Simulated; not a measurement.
# SiC (F-43m): Si_C, q = +1

One charge state (+1) of a antisite in SiC (F-43m), run in a cell of 54 host atoms with 1 C taken out and 1 Si put in.

Method: plane-wave PAW DFT, r2SCAN; relaxation and single points of a defect supercell at fixed charge in a uniform background.

## (1) Starting point

The cell holds 54 atoms: 28 Si and 26 C. Cell: a = 9.242 Å, b = 9.242 Å, c = 9.242 Å, α = 60.0°, β = 60.0°, γ = 60.0°. It derives from SiC (space group F-43m). Nearest the centre at fractional (0.417, 0.417, 0.417): Si28 at 0.00 Å, Si29 at 1.89 Å, Si33 at 1.89 Å, Si45 at 1.89 Å, Si27 at 1.89 Å, C46 at 3.08 Å, C34 at 3.08 Å, C16 at 3.08 Å. The cell carries charge +1.

Screening for the image-charge correction: ε∞ = 7.06, ε0 = 10.43, computed on the host (DFPT, PBEsol, on the r2SCAN cell), and a cell off the functional's own equilibrium shifts the ionic part.

The cell's shortest repeat is 9.2 Å.

The total moment is held at 1 μB.

## (2) Geometry, r2SCAN

Each atom starts 0.05 Å or so off its site in a random direction: a symmetric start keeps its symmetry, and would miss off-centre moves and Jahn–Teller distortions. Forces are taken on a 2×2×2 shifted mesh. The cell holds 1 electron fewer than the neutral one, with a uniform background that keeps it neutral on the whole. The electron count is odd, so at least one spin is unpaired; this run locks the moment at 1 μB.

qp1_M1.relax/input.yaml

```yaml
crystal:
  lattice:
    - [0.0, 6.53488873, 6.53488873]
    - [6.53488873, 0.0, 6.53488873]
    - [6.53488873, 6.53488873, 0.0]
  atoms:
    - { symbol: Si, position: [0.0, 0.0, 0.0] }
    - { symbol: C, position: [0.08333333, 0.08333333, 0.08333333] }
    - { symbol: Si, position: [0.0, 0.0, 0.33333333] }
    - { symbol: C, position: [0.08333333, 0.08333333, 0.41666667] }
    - { symbol: Si, position: [0.0, 0.0, 0.66666667] }
    - { symbol: C, position: [0.08333333, 0.08333333, 0.75] }
    - { symbol: Si, position: [0.0, 0.33333333, 0.0] }
    - { symbol: C, position: [0.08333333, 0.41666667, 0.08333333] }
    - { symbol: Si, position: [0.0, 0.33333333, 0.33333333] }
    - { symbol: C, position: [0.08333333, 0.41666667, 0.41666667] }
    - { symbol: Si, position: [0.0, 0.33333333, 0.66666667] }
    - { symbol: C, position: [0.08333333, 0.41666667, 0.75] }
    - { symbol: Si, position: [0.0, 0.66666667, 0.0] }
    - { symbol: C, position: [0.08333333, 0.75, 0.08333333] }
    - { symbol: Si, position: [0.0, 0.66666667, 0.33333333] }
    - { symbol: C, position: [0.08333333, 0.75, 0.41666667] }
    - { symbol: Si, position: [0.0, 0.66666667, 0.66666667] }
    - { symbol: C, position: [0.08333333, 0.75, 0.75] }
    - { symbol: Si, position: [0.33333333, 0.0, 0.0] }
    - { symbol: C, position: [0.41666667, 0.08333333, 0.08333333] }
    - { symbol: Si, position: [0.33333333, 0.0, 0.33333333] }
    - { symbol: C, position: [0.41666667, 0.08333333, 0.41666667] }
    - { symbol: Si, position: [0.33333333, 0.0, 0.66666667] }
    - { symbol: C, position: [0.41666667, 0.08333333, 0.75] }
    - { symbol: Si, position: [0.33333333, 0.33333333, 0.0] }
    - { symbol: C, position: [0.41666667, 0.41666667, 0.08333333] }
    - { symbol: Si, position: [0.33333333, 0.33333333, 0.33333333] }
    - { symbol: Si, position: [0.41666667, 0.41666667, 0.41666667] }
    - { symbol: Si, position: [0.33333333, 0.33333333, 0.66666667] }
    - { symbol: C, position: [0.41666667, 0.41666667, 0.75] }
    - { symbol: Si, position: [0.33333333, 0.66666667, 0.0] }
    - { symbol: C, position: [0.41666667, 0.75, 0.08333333] }
    - { symbol: Si, position: [0.33333333, 0.66666667, 0.33333333] }
    - { symbol: C, position: [0.41666667, 0.75, 0.41666667] }
    - { symbol: Si, position: [0.33333333, 0.66666667, 0.66666667] }
    - { symbol: C, position: [0.41666667, 0.75, 0.75] }
    - { symbol: Si, position: [0.66666667, 0.0, 0.0] }
    - { symbol: C, position: [0.75, 0.08333333, 0.08333333] }
    - { symbol: Si, position: [0.66666667, 0.0, 0.33333333] }
    - { symbol: C, position: [0.75, 0.08333333, 0.41666667] }
    - { symbol: Si, position: [0.66666667, 0.0, 0.66666667] }
    - { symbol: C, position: [0.75, 0.08333333, 0.75] }
    - { symbol: Si, position: [0.66666667, 0.33333333, 0.0] }
    - { symbol: C, position: [0.75, 0.41666667, 0.08333333] }
    - { symbol: Si, position: [0.66666667, 0.33333333, 0.33333333] }
    - { symbol: C, position: [0.75, 0.41666667, 0.41666667] }
    - { symbol: Si, position: [0.66666667, 0.33333333, 0.66666667] }
    - { symbol: C, position: [0.75, 0.41666667, 0.75] }
    - { symbol: Si, position: [0.66666667, 0.66666667, 0.0] }
    - { symbol: C, position: [0.75, 0.75, 0.08333333] }
    - { symbol: Si, position: [0.66666667, 0.66666667, 0.33333333] }
    - { symbol: C, position: [0.75, 0.75, 0.41666667] }
    - { symbol: Si, position: [0.66666667, 0.66666667, 0.66666667] }
    - { symbol: C, position: [0.75, 0.75, 0.75] }
  host:
    repeats: [3, 3, 3]
    atoms:
      - { symbol: Si, position: [0.0, 0.0, 0.0] }
      - { symbol: C, position: [0.25, 0.25, 0.25] }
total_charge: 1
basis:
  ecutwfc: 500
  xc_grid: 2
hamiltonian:
  xc: r2scan
  pseudopotentials: { kind: paw, paw: { folder: soft_1 } }
kpoints:
  mp_grid: { grid: [2, 2, 2], shift: [0.5, 0.5, 0.5] }
magnetization:
  spin_polarized: true
  initial_magnetization: 1
  spin_locking: { lock_magnetization: hard }
scf:
  occupations: { method: fixed }
  max_iter: 100
output:
  forces: true
  charged_corrections:
    epsilon: 7.06
    static_epsilon: 10.43
    defect_position: [0.416667, 0.416667, 0.416667]
relax:
  f_tol: 0.02
  max_steps: 80
  random_displacement: { amplitude: 0.05, seed: 5666 }
checkpoint:
  write: "../qp1_M1.relax.run"
  compress: false
  write_wavefunctions: true
  write_every: 100000
```

The run is started by

```
> dft run input.yaml --threads 4 --pin off --max-ram 7536MiB --backend cpu --events-out ev --progress --plain --runs-dir out
```

Numbers of over 12 decimals in the logs are rounded to 6 here.

Output:

```text
[... repeated set-up lines and file paths are left out, and long positions are rounded to six places ...]
Warning: This run holds its total moment fixed (magnetization.spin_locking.lock_magnetization: hard) and mixes its density by anderson or broyden (scf.mixing.algorithm, typed or taken by auto). [...]
Engine: dft, aarch64-unknown-linux-gnu
Pseudopotentials: kind: paw
Pseudopotential: Si, paw, valence charge 4, recommended cutoff 500 eV (meta_gga), soft_1/Si.paw
Pseudopotential: C, paw, valence charge 4, recommended cutoff 500 eV (meta_gga), soft_1/C.paw
Functional definition: r2SCAN
  parameter k0 = 0.174
  parameter k1 = 0.065
  parameter a1 = 4.9479
  exchange = r2scan_x(k0 = k0, k1 = k1, a1 = a1)
  correlation = r2scan_c
Crystal: 54 atoms, lattice volume = 558.142 Å³
Basis set: ecut = 500 eV, 14163 PW (Γ), exchange–correlation on 144×144×144 points (8 copies of the dense FFT grid, shifted against one another)
Bands: 162, of which v1, the nominal top of the filled ones, is band 108 counted from 1 (107 counted from 0)
Symmetry: 1 space group operations
k-points: 4 of 8 (time reversal used)
Non-local potential: Si, projectors of the file, l = 0: 2, l = 1: 2, l = 2: 1
Non-local potential: C, projectors of the file, l = 0: 2, l = 1: 2, l = 2: 1
PAW form: soft (Blöchl's): semilocal exchange-correlation on the pseudo side does not see the compensation charge
PAW frozen core: Si, regenerated for the run's functional (the file was generated under x = pbe(κ = 0.804, μ = 0.219515), c = pbe(β = 0.066725))
PAW frozen core: C, regenerated for the run's functional (the file was generated under x = pbe(κ = 0.804, μ = 0.219515), c = pbe(β = 0.066725))
PAW one-centre angular grid: Si, 302 points (default); XC on 160 Gauss nodes
PAW one-centre angular grid: C, 302 points (default); XC on 219 of its mesh's 2255 points in the sphere
Initial density: superposition of atomic densities (chi_scale 0.1, normalization cell)
Starting moments: Σ|m| = 1 μB on 54 of 54 sites
Initial wavefunctions: pseudopotential atomic-orbital guess
Functional: x = r2scan, c = r2scan; τ floored in thin density (d = 2e-4 eV/Å³)
SCF iter   1: F=—  HF=-24487.610290 eV  |F-HF|=—  |Δ(HF+E_count)|=         —  Δρ=7.26e-2 (↑7.26e-2 ↓7.13e-2)  dr2=1.42e2  dr2_τ=3.63e0  dr2_m=1.81e-2  M=1.000 μB ∫|m|=1.001 μB  β_m=1.20  ethr=3.10e-3  ⟨swp⟩=5.8  Hψ=4580  notcnv=0  defer=410
preconditioner: auto → Resta (q_TF=auto, 2.327 Å⁻¹)  ε∞=3.9  [insulator: Δε(μ)=0.069 eV  Ē_g=13.540 eV  n_scr=112 (ndim 8)  ℏωp=23.0 eV  f_vac=0.000  ε∞_Penn≈3.9]
spin=Collinear: Resta preconditioning applied to the charge; magnetization (m = ρ↑ − ρ↓) channel mixes plain (no charge-response kernel on spin).
SCF iter   2: F=—  HF=-24459.755582 eV  |F-HF|=—  |Δ(HF+E_count)|=    2.79e1  Δρ=4.23e-2 (↑4.23e-2 ↓4.19e-2)  dr2=4.69e1  dr2_τ=1.96e-1  dr2_m=2.31e-3  M=1.000 μB ∫|m|=1.129 μB  β_m=1.20  ethr=3.10e-3  ⟨swp⟩=3.0  Hψ=2276  notcnv=0  defer=416  κ⁻¹=1.0e0(r=1)
SCF iter   3: F=—  HF=-24451.010362 eV  |F-HF|=—  |Δ(HF+E_count)|=    8.75e0  Δρ=1.61e-2 (↑1.61e-2 ↓1.61e-2)  dr2=4.30e0  dr2_τ=1.80e-2  dr2_m=1.32e-3  M=1.000 μB ∫|m|=1.212 μB  β_m=1.20  ethr=3.10e-3  ⟨swp⟩=3.0  Hψ=1819  notcnv=0  defer=417  κ⁻¹=6.2e-2(r=2)
SCF iter   4: F=—  HF=-24451.334587 eV  |F-HF|=—  |Δ(HF+E_count)|=   3.24e-1  Δρ=1.04e-2 (↑1.04e-2 ↓1.04e-2)  dr2=1.45e0  dr2_τ=7.29e-3  dr2_m=1.33e-4  M=1.000 μB ∫|m|=1.176 μB  β_m=1.20  ethr=2.00e-3  ⟨swp⟩=3.0  Hψ=1964  notcnv=0  defer=414  κ⁻¹=4.7e-3(r=3)
SCF iter   5: F=—  HF=-24451.541940 eV  |F-HF|=—  |Δ(HF+E_count)|=   2.07e-1  Δρ=1.78e-3 (↑1.59e-3 ↓1.78e-3)  dr2=7.06e-2  dr2_τ=4.77e-4  dr2_m=3.35e-4  M=1.000 μB ∫|m|=1.135 μB  β_m=1.20  ethr=6.73e-4  ⟨swp⟩=3.4  Hψ=1645  notcnv=0  defer=420  κ⁻¹=1.7e-4(r=4)
SCF iter   6: F=—  HF=-24451.544439 eV  |F-HF|=—  |Δ(HF+E_count)|=   2.50e-3  Δρ=8.00e-4 (↑8.00e-4 ↓7.16e-4)  dr2=1.18e-2  dr2_τ=8.95e-5  dr2_m=2.59e-4  M=1.000 μB ∫|m|=1.149 μB  β_m=1.20  ethr=3.28e-5  ⟨swp⟩=3.2  Hψ=1486  notcnv=0  defer=420  κ⁻¹=7.4e-5(r=5)
SCF iter   7: F=—  HF=-24451.546754 eV  |F-HF|=—  |Δ(HF+E_count)|=   2.32e-3  Δρ=4.22e-4 (↑4.11e-4 ↓4.22e-4)  dr2=2.60e-3  dr2_τ=1.77e-5  dr2_m=2.81e-5  M=1.000 μB ∫|m|=1.151 μB  β_m=1.20  ethr=5.51e-6  ⟨swp⟩=3.4  Hψ=1683  notcnv=0  defer=420  κ⁻¹=1.8e-5(r=6)
SCF iter   8: F=—  HF=-24451.547021 eV  |F-HF|=—  |Δ(HF+E_count)|=   2.67e-4  Δρ=2.40e-4 (↑2.33e-4 ↓2.40e-4)  dr2=6.68e-4  dr2_τ=6.60e-6  dr2_m=6.53e-6  M=1.000 μB ∫|m|=1.149 μB  β_m=1.20  ethr=1.21e-6  ⟨swp⟩=2.5  Hψ=2097  notcnv=0  defer=420  κ⁻¹=5.4e-6(r=7)
SCF iter   9: F=—  HF=-24451.547337 eV  |F-HF|=—  |Δ(HF+E_count)|=   3.16e-4  Δρ=8.13e-5 (↑7.60e-5 ↓8.13e-5)  dr2=1.05e-4  dr2_τ=6.21e-7  dr2_m=1.31e-6  M=1.000 μB ∫|m|=1.150 μB  β_m=1.20  ethr=3.11e-7  ⟨swp⟩=2.0  Hψ=1552  notcnv=0  defer=420  κ⁻¹=6.2e-7(r=8)
SCF iter  10: F=—  HF=-24451.547369 eV  |F-HF|=—  |Δ(HF+E_count)|=   3.27e-5  Δρ=3.27e-5 (↑3.25e-5 ↓3.27e-5)  dr2=1.84e-5  dr2_τ=1.41e-7  dr2_m=8.36e-7  M=1.000 μB ∫|m|=1.149 μB  β_m=1.20  ethr=4.89e-8  ⟨swp⟩=2.1  Hψ=1760  notcnv=0  defer=420  κ⁻¹=4.8e-7(r=8)
SCF iter  11: F=—  HF=-24451.547376 eV  |F-HF|=—  |Δ(HF+E_count)|=   6.28e-6  Δρ=1.27e-5 (↑1.11e-5 ↓1.27e-5)  dr2=2.41e-6  dr2_τ=2.04e-8  dr2_m=1.36e-7  M=1.000 μB ∫|m|=1.149 μB  β_m=1.20  ethr=4.65e-9  ⟨swp⟩=4.0  Hψ=3659  notcnv=0  κ⁻¹=1.0e-6(r=8)
SCF iter  12: F=-24451.547376 eV  HF=-24451.547376 eV  |F-HF|=5.75e-8  |Δ(HF+E_count)|=   3.65e-7  Δρ=6.52e-6 (↑6.52e-6 ↓6.33e-6)  dr2=7.90e-7  dr2_τ=3.72e-9  dr2_m=5.69e-9  M=1.000 μB ∫|m|=1.149 μB  ethr=1.12e-9  ⟨swp⟩=3.0  Hψ=3003  notcnv=0
SCF 1 converged in 12 iterations: F = -24451.547376 eV  dr2 = 7.90e-7
  greatest PAW one-centre occupation: 0.783 electrons in one spin orbital (limit 2), on the Si atom at site 27 (counted from 0), in its partial waves of l = 0
relax step   1: F+E_penalty+E_count = -24451.54737605 eV  Δ(F+E_penalty+E_count) = +0.000e0 eV  max|allowed force component| = 8.692e0 eV/Å  Δτ_max = 0.0000 Å  (12 SCF iters, dr2 threshold 1.00e-5 eV, accepted)
[... the SCF cycles and remarks between the steps are left out from here to the last step ...]
relax step   2: F+E_penalty+E_count = -24457.52291501 eV  Δ(F+E_penalty+E_count) = -5.976e0 eV  max|allowed force component| = 2.454e0 eV/Å  Δτ_max = 0.1976 Å  (8 SCF iters, dr2 threshold 1.00e-4 eV, accepted)
relax step   3: F+E_penalty+E_count = -24458.53515970 eV  Δ(F+E_penalty+E_count) = -1.012e0 eV  max|allowed force component| = 4.406e-1 eV/Å  Δτ_max = 0.1108 Å  (11 SCF iters, dr2 threshold 1.00e-4 eV, accepted)
[...]
SCF iter   2: F=—  HF=-24458.548284 eV  |F-HF|=—  |Δ(HF+E_count)|=   2.14e-4  Δρ=4.16e-5 (↑4.07e-5 ↓4.16e-5)  dr2=3.71e-5  dr2_τ=4.82e-8  dr2_m=1.95e-8  M=1.000 μB ∫|m|=1.105 μB  β_m=1.20  ethr=3.57e-8  ⟨swp⟩=3.0  Hψ=2014  notcnv=0  defer=411  κ⁻¹=1.0e0(r=1)
SCF iter   3: F=—  HF=-24458.548277 eV  |F-HF|=—  |Δ(HF+E_count)|=   6.64e-6  Δρ=1.87e-5 (↑1.87e-5 ↓1.84e-5)  dr2=6.96e-6  dr2_τ=1.60e-8  dr2_m=4.55e-9  M=1.000 μB ∫|m|=1.106 μB  β_m=1.20  ethr=1.72e-8  ⟨swp⟩=2.5  Hψ=1639  notcnv=0  defer=411  κ⁻¹=2.0e-1(r=2)
SCF iter   4: F=—  HF=-24458.548276 eV  |F-HF|=—  |Δ(HF+E_count)|=   6.22e-7  Δρ=7.43e-6 (↑7.43e-6 ↓7.40e-6)  dr2=1.41e-6  dr2_τ=3.63e-9  dr2_m=3.39e-9  M=1.000 μB ∫|m|=1.106 μB  β_m=1.20  ethr=3.24e-9  ⟨swp⟩=2.9  Hψ=1729  notcnv=0  defer=411  κ⁻¹=1.0e-2(r=3)
SCF iter   5: F=—  HF=-24458.548276 eV  |F-HF|=—  |Δ(HF+E_count)|=   5.69e-8  Δρ=2.68e-6 (↑2.46e-6 ↓2.68e-6)  dr2=1.39e-7  dr2_τ=4.83e-10  dr2_m=2.63e-9  M=1.000 μB ∫|m|=1.105 μB  β_m=1.20  ethr=6.54e-10  ⟨swp⟩=2.0  Hψ=1611  notcnv=0  defer=411  κ⁻¹=6.8e-4(r=4)
SCF iter   6: F=—  HF=-24458.548276 eV  |F-HF|=—  |Δ(HF+E_count)|=   2.71e-8  Δρ=1.37e-6 (↑1.37e-6 ↓1.29e-6)  dr2=3.33e-8  dr2_τ=1.35e-10  dr2_m=3.09e-10  M=1.000 μB ∫|m|=1.106 μB  β_m=1.20  ethr=4.65e-11  ⟨swp⟩=4.0  Hψ=3700  notcnv=0  κ⁻¹=4.1e-4(r=5)
SCF iter   7: F=—  HF=-24458.548276 eV  |F-HF|=—  |Δ(HF+E_count)|=   6.06e-9  Δρ=6.62e-7 (↑5.83e-7 ↓6.62e-7)  dr2=7.20e-9  dr2_τ=4.07e-11  dr2_m=3.80e-10  M=1.000 μB ∫|m|=1.106 μB  β_m=1.20  ethr=1.55e-11  ⟨swp⟩=3.2  Hψ=2906  notcnv=0  κ⁻¹=1.1e-4(r=6)
SCF iter   8: F=-24458.548276 eV  HF=-24458.548276 eV  |F-HF|=6.66e-10  |Δ(HF+E_count)|=   2.49e-9  Δρ=4.30e-7 (↑3.63e-7 ↓4.30e-7)  dr2=3.83e-9  dr2_τ=1.17e-11  dr2_m=4.31e-11  M=1.000 μB ∫|m|=1.106 μB  ethr=3.35e-12  ⟨swp⟩=3.2  Hψ=2842  notcnv=0
SCF 6 converged in 8 iterations: F = -24458.548276 eV  dr2 = 3.83e-9
relax step   6: F+E_penalty+E_count = -24458.54827646 eV  Δ(F+E_penalty+E_count) = -1.376e-4 eV  max|allowed force component| = 6.305e-3 eV/Å  Δτ_max = 0.0016 Å  (8 SCF iters, accepted)
NSCF: frozen V_eff on 4 k-points
the band table was solved once a step of the walk had ended and its energy, with any forces and stress, was formed, with the checks that follow a solve (7572 applications of the Hamiltonian). They found nothing against the state; [...]
iter 1 solved again at ethr=1.76e-12 eV; its pass at ethr=3.10e-3 eV (dr2=3.79e-9 eV) is discarded
SCF iter   1: F=—  HF=-24458.548276 eV  |F-HF|=—  |Δ(HF+E_count)|=         —  Δρ=4.31e-7 (↑3.62e-7 ↓4.31e-7)  dr2=3.82e-9  dr2_τ=1.17e-11  dr2_m=4.40e-11  M=1.000 μB ∫|m|=1.106 μB  β_m=1.20  ethr=1.76e-12  ⟨swp⟩=2.8  Hψ=4529  notcnv=0
SCF iter   2: F=-24458.548276 eV  HF=-24458.548276 eV  |F-HF|=1.89e-10  |Δ(HF+E_count)|=  2.15e-10  Δρ=3.01e-7 (↑2.81e-7 ↓3.01e-7)  dr2=2.03e-9  dr2_τ=5.89e-12  dr2_m=3.76e-12  M=1.000 μB ∫|m|=1.106 μB  ethr=1.76e-12  ⟨swp⟩=2.2  Hψ=1982  notcnv=0
SCF 7 converged in 2 iterations: F = -24458.548276 eV  dr2 = 2.03e-9
NSCF: frozen V_eff on 4 k-points
the band table was solved once a step of the walk had ended and its energy, with any forces and stress, was formed, with the checks that follow a solve (4859 applications of the Hamiltonian). They found nothing against the state; [...]
SCF converged after 2 iterations
Stability not checked: this state was not tested for a lower state beside it, because the mixer in use, unlike msr1, does not test its closes by its own steps (another_mixer; see scf.mixing.algorithm and scf.lower_state_search)
Magnetization: 1.0000 μB (108.0000 up, 107.0000 down)
Absolute magnetization: 1.1081 μB (∫|ρ↑−ρ↓|, with the PAW one-centre terms)
Spin contamination: 0.0027 ħ² per cell (⟨S²⟩ above its minimum at these occupations)
Per-site moments (μB) at R_I (Å): [(-5.306916220819593e-5, 0.777595), (0.00273298, 0.776224), (0.00653437, 0.770742), [... 51 left out ...]
Free energy (F): -24458.548276 eV
Harris-Foulkes:  -24458.548276 eV  (|F-HF|=1.89e-10)
Internal energy: -24458.548276 eV  (E = F + TS)
E sigma→0 (E₀):  -24458.548276 eV
Fermi energy:    10.166867 (↑ 9.912711, ↓ 10.166867) eV
--- Per-component energies (eV) ---
  E_band       = 715.647936
  E_kinetic    = 3571.388492
  E_local      = -2519.118191  (includes V_loc(G=0)·N_el)
  E_nonlocal   = 1194.441595
  E_hartree    = 867.765268
  E_xc         = -2743.058439
  E_vxc        = -3164.543328  (∫ρ·V_xc dr)
  E_paw        = -17156.190946  (= ΣΔE_a)
  E_vpaw       = -248.302430  (= ΣTr[D̂ρ^β])
  E_aug_tail   = 0.000408  (compensation charges beyond the density's cutoff)
  E_vtau       = 146.250845  (kinetic-family band-sum trace: ∫τ·v_τ [+ j·A + Jᵃ·Aᵃ] dr)
  E_ewald      = -7670.992216
  E_core_change = -2.784248  (= ΣΔE_core)
  E_smearing   = -0.000000  (= −TS)
  E_closure    = 0.000000  (closes the sum)
  E_deformation_potential = 18.309416  (in the stress; not in F)
  Σ components = -24458.548276   (vs F -24458.548276, Δ=0.00e0)
--- Forces (eV/Å), atoms counted from 1 ---
  atom   1  Si     0.00216543     0.00104844     0.00057930
  atom   2  C      0.00030649     0.00111048     0.00059252
  [... 9 atoms left out ...]
  atom  12  C      0.00069058     0.00033504    -0.00022170
  [... 3 atoms left out ...]
  atom  16  C      0.00024498     0.00201059     0.00101075
  [... 10 atoms left out ...]
  atom  27  Si     0.00279096    -0.00126477    -0.00042046
  atom  28  Si    -0.00040364     0.00622386     0.00565105
  atom  29  Si     0.00046474    -0.00230810     0.00023546
  atom  30  C      0.00036960    -0.00063193    -0.00184204
  [... 2 atoms left out ...]
  atom  33  Si     0.00037751    -0.00130056     0.00064493
  atom  34  C      0.00055865     0.00018587    -0.00228098
  [... 10 atoms left out ...]
  atom  45  Si     0.00258977    -0.00503756    -0.00372207
  atom  46  C      0.00028728    -0.00033609     0.00102083
  [... 8 atoms left out ...]
  max |Σ_I F_I| component: 4.59e-3 eV/Å
--- Charged-cell corrections in eV (Makov–Payne, q = +1.000 e, ε = 10.430) ---
  F (periodic)     = -24458.548276  (uncorrected; the corrections below are reported, never added to it)
  E_corr1          = +0.242156  (monopole, q²α_M/2εL)
  F Makov-Payne    = -24458.306120  (F + E_corr1; no measured alignment; for a localised charge, not one spread in a band: unchecked)
  no potential alignment in this run, which stands beside a crystal: run the host's input off dft write-host-input, and read the two finished runs by dft place-levels (neither reads a slab, a wire or a sheet, whose cell leaves a vacuum)
--- Band table (eV; the first three rows and the last of 8) ---
  k-point 0 ↑: bands = ["-6.6013", "-5.5194", "-4.9005", "-4.8904", [... 154 left out ...] "17.9602", "18.2845", "18.3666", "18.4416"]
  k-point 1 ↑: bands = ["-6.2419", "-5.8693", "-5.4938", "-5.2187", [... 154 left out ...] "18.1835", "18.1992", "18.2882", "18.3265"]
  [... further k-points left out ...]
--- Relaxed structure (6 steps of the walk, 5 accepted, 0 SCFs on fresh bases) ---
  F+E_penalty+E_count = -24458.54827646 eV   max|allowed force component| = 6.305e-3 eV/Å
  atoms:
    - { symbol: Si, position: [1.3064049045643275e-5, -0.000887, 0.001006] }
    - { symbol: C, position: [0.083416, 0.082576, 0.084554] }
    [... 9 atoms left out ...]
    - { symbol: C, position: [0.077933, 0.416683, 0.755233] }
    [... 3 atoms left out ...]
    - { symbol: C, position: [0.078745, 0.752385, 0.418694] }
    [... 10 atoms left out ...]
    - { symbol: Si, position: [0.322089, 0.321098, 0.322955] }
    - { symbol: Si, position: [0.414886, 0.415007, 0.418304] }
    - { symbol: Si, position: [0.322914, 0.321015, 0.703160] }
    - { symbol: C, position: [0.417481, 0.416478, 0.755964] }
    [... 2 atoms left out ...]
    - { symbol: Si, position: [0.323798, 0.701421, 0.322347] }
    - { symbol: C, position: [0.417743, 0.753651, 0.418491] }
    [... 10 atoms left out ...]
    - { symbol: Si, position: [0.702565, 0.322443, 0.322860] }
    - { symbol: C, position: [0.754248, 0.416906, 0.418661] }
    [... 8 atoms left out ...]
```

Wall time 7.2 min (4 threads of Arm Neoverse V1, shared host); peak memory 3.2 GiB; 28 min of CPU time.

The steps of the relaxation:

| step | energy less that of the first step (eV) | largest force component (eV/Å) |
| --- | --- | --- |
| 1 | 0.0000 | 8.6925 |
| 2 | -5.9755 | 2.4537 |
| 3 | -6.9878 | 0.4406 |
| 4 | -6.7806 | 2.0267 |
| 5 | -7.0008 | 0.0370 |
| 6 | -7.0009 | 0.0063 |

Relaxation step 4 was tried and not accepted.

The atoms that moved most (Å, from the sites as typed, ahead of the random displacement, the mean shift of all atoms taken out):

| atom | dx | dy | dz | length |
| --- | --- | --- | --- | --- |
| Si45 | -0.143 | 0.157 | 0.166 | 0.270 |
| Si33 | 0.152 | -0.143 | 0.168 | 0.268 |
| Si29 | 0.155 | 0.161 | -0.146 | 0.266 |
| Si27 | -0.151 | -0.151 | -0.150 | 0.261 |
| C10 | 0.006 | -0.038 | -0.039 | 0.055 |
| C22 | -0.038 | 0.006 | -0.039 | 0.054 |
| C26 | -0.038 | -0.038 | 0.005 | 0.054 |
| C30 | 0.034 | 0.035 | 0.007 | 0.050 |

The largest force component ends at 0.0063 eV/Å, within the tolerance of 0.02 eV/Å. The energy fell by 7.00 eV, counted from the randomly displaced start.

Neighbours of Si28 at the end:

| atom | distance (Å) |
| --- | --- |
| Si27 | 2.128 |
| Si29 | 2.150 |
| Si33 | 2.162 |
| Si45 | 2.171 |
| C16 | 3.112 |
| C12 | 3.114 |
| C10 | 3.114 |
| C22 | 3.119 |
| C40 | 3.119 |
| C24 | 3.122 |
| C26 | 3.125 |
| C44 | 3.130 |
| C32 | 3.131 |
| C30 | 3.139 |
| C34 | 3.144 |
| C46 | 3.147 |

[end of part 1 of 2]

[Logs are printed without paths, hosts, clocks, repeated set-up lines and the standing remarks that a program may print on its own settings, such as how far it seeks lower states.]

[Hosts, paths, dates, database ids (printed as entryN), source tags and the programs' standing remarks are cut or masked in the printed files.]

[A defect's name tells the site on which it was built; relaxed atoms can leave that site.]

[For some hosts the program warned that the k-mesh of the response run may be too coarse for force constants and the static dielectric constant; such warnings are not shown here.]
